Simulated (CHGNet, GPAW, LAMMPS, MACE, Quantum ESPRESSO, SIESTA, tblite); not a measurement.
# Site energies of Ge in place of Si in amorphous SiO1.8 (101 atoms) across programs

At which of several sites of amorphous SiO1.8 (101 atoms) does Ge in place of Si cost least, and do cheaper methods find the same site as plane waves?

Results are calculated, not measured.

### Step 1. Set-up

The cell holds 101 atoms (36 Si and 65 O), with edges of 11.59, 11.59 and 11.59 Å. Recipe: 101 atoms (36 Si, 65 O) placed at random at 2.19 g/cm³, melted at 5000 K for 10 ps at fixed volume with the Tersoff Si-O potential (Munetoh et al., Comput. Mater. Sci. 39, 334 (2007)). Quenched from 5000 K to 300 K at 20 K/ps and fixed volume, annealed at 1900 K for 50 ps, held 5 ps, then minimised at fixed cell. Then the atoms were relaxed with MACE MP-0b3 medium in the fixed cell.

### Step 2. The reference input

Quantum ESPRESSO 7.5: Kohn-Sham DFT, PBE, SSSP efficiency 1.3.0 pseudopotentials, plane waves. Its input, pw.in, for the unchanged cell:

```
&control
  calculation = 'scf'
  pseudo_dir = './pseudo'
  outdir = './tmp'
  disk_io = 'none'
  tprnfor = .true.
  tstress = .true.
/
&system
  ibrav = 0
  nat = 101
  ntyp = 2
  ecutwfc = 60
  ecutrho = 480
  nosym = .true.
  occupations = 'smearing'
  smearing = 'fd'
  degauss = 0.003675
/
&electrons
  conv_thr = 5.1e-07
  electron_maxstep = 100
  mixing_beta = 0.4
  mixing_mode = 'plain'
  diagonalization = 'david'
/
ATOMIC_SPECIES
Si 28.085 Si.upf
O 15.999 O.upf
CELL_PARAMETERS angstrom
11.59280 0.00000 0.00000
0.00000 11.59280 0.00000
0.00000 0.00000 11.59280
ATOMIC_POSITIONS crystal
Si 0.60218 0.76482 0.42843
Si 0.09654 0.36193 0.76466
Si 0.14176 0.12901 0.90350
Si 0.21558 0.15916 0.50103
[... 95 atom lines left out ...]
O 0.56355 0.17773 0.85065
O 0.67237 0.77809 0.30397
K_POINTS gamma
```

```console
$ OMP_NUM_THREADS=1 mpirun -np 4 pw.x -in pw.in > output.txt
```

Wall time 4.9 min (4 MPI ranks of Arm Neoverse V2, shared host); peak memory 5.7 GiB.

It converged with an r.m.s. force component of 0.44 eV/Å and a pressure of -0.62 GPa.

### Step 3. The levels

The levels share the cells and solve them as single points, though not every level runs every cell. CPU time is summed over a level's finished runs, on a host shared with the other runs, so it is rough; the force column is the median over cells of the r.m.s. difference of force components from the reference.

| level | basis or training data | k-points | runs finished | CPU time | peak memory (GiB) | force difference (meV/Å) |
| --- | --- | --- | --- | --- | --- | --- |
| QE, PBE | plane waves, SSSP efficiency, 60/480 Ry | Γ | 6 of 6 | 2.1 h | 5.7 | reference |
| GPAW dzp, PBE | dzp orbitals, PAW, h 0.18 Å | Γ | 5 of 5 | - | - | 339 |
| SIESTA DZP, PBE | DZP orbitals, shift 0.01 Ry, mesh 500 Ry | Γ | 5 of 5 | - | - | 223 |
| tblite GFN1-xTB | tight binding with its own dispersion term | Γ | 5 of 5 | - | - | 548 |
| CHGNet r2SCAN | trained on r2SCAN plane-wave data | - | 6 of 6 | - | - | 462 |
| MACE MP-0b3 medium | trained on PBE(+U) plane-wave data | - | 6 of 6 | - | - | 439 |

The reference's own r.m.s. force component runs from 419 to 468 meV/Å over these cells. MACE MP-0b3 medium relaxed the atoms, so in the cells that it relaxed its own forces are small, and its entry isn't an independent test there.

### Step 4. The sites

Each changed cell was relaxed with MACE MP-0b3 medium before the single points. Neighbours are the site's nearest atoms before the change.

```csv
site,nearest atoms,their mean distance (Å),atoms within 6 Å,largest move on relaxing (Å),longest force left in the reference (eV/Å)
Si5,O2,1.68,61,0.20,2.54
Si6,SiO3,1.85,53,0.24,2.90
Si15,O4,1.67,57,0.21,2.41
Si34,O4,1.66,55,0.46,2.47
Si11,O4,1.62,63,0.18,2.52
```

### Step 5. Site energies

All changed cells hold the same atoms, so within one level their energies compare with no chemical potential. Energies in eV, less that of Si5, the reference's cheapest site; the last column is the largest deviation from the reference once each row's mean is taken off.

```csv
level,Si5,Si6,Si15,Si34,Si11,cheapest,largest deviation
"QE, PBE",0.00,0.95,2.08,2.22,3.25,Si5,-
"GPAW dzp, PBE",0.00,0.94,2.04,2.20,3.26,Si5,0.02
"SIESTA DZP, PBE",0.00,1.09,2.27,2.41,3.61,Si5,0.18
tblite GFN1-xTB,0.00,2.43,4.55,5.15,5.26,Si5,1.78
CHGNet r2SCAN,0.00,1.86,2.73,2.85,3.44,Si5,0.48
MACE MP-0b3 medium,0.00,1.30,1.99,2.38,2.80,Si5,0.45
```

### Step 6. What came out

In the reference the cheapest site is Si5 (O2) and the dearest Si11 (O4), 3.3 eV higher. All 5 other levels pick the same cheapest site, and all give the whole order. GPAW dzp, PBE follows the reference most closely (0.02 eV at worst) and tblite GFN1-xTB least (1.78 eV).

The other programs at PBE deviate by 0.18 eV at most, the learned potentials by 0.45 to 0.48 eV.

**Limits.** The geometries are those of MACE MP-0b3 medium; forces of up to 2.9 eV/Å remain in the reference, so relaxing in DFT would lower the energies, by amounts that can differ from site to site and can change the order. For MACE MP-0b3 medium alone these are relaxed energies. Defects interact with their periodic images. Only 5 of the 36 Si sites are compared. Learned potentials don't solve for electrons, so the charge or spin state of a defect can't be set in them. The quench rate of 20 K/ps is many orders above laboratory rates, so the cell is likely richer in defects and strain than a real sample. The reference samples only Γ, in a cell whose shortest periodic width is 12 Å. The reference isn't exact: its cutoffs and mesh weren't converged further here. SIESTA's automatically made basis is far from complete, and its potentials were converted by us (checked for H, C, O, Si, Ge and Ca alone). Where levels are smeared, the DFT runs use Fermi–Dirac occupations at 580 K (0.05 eV), and energies are free energies.

[Logs are printed without paths, hosts, clocks, repeated set-up lines and the standing remarks that a program may print on its own settings, such as how far it seeks lower states.]

[Hosts, paths, dates, database ids (printed as entryN), source tags and the programs' standing remarks are cut or masked in the printed files.]
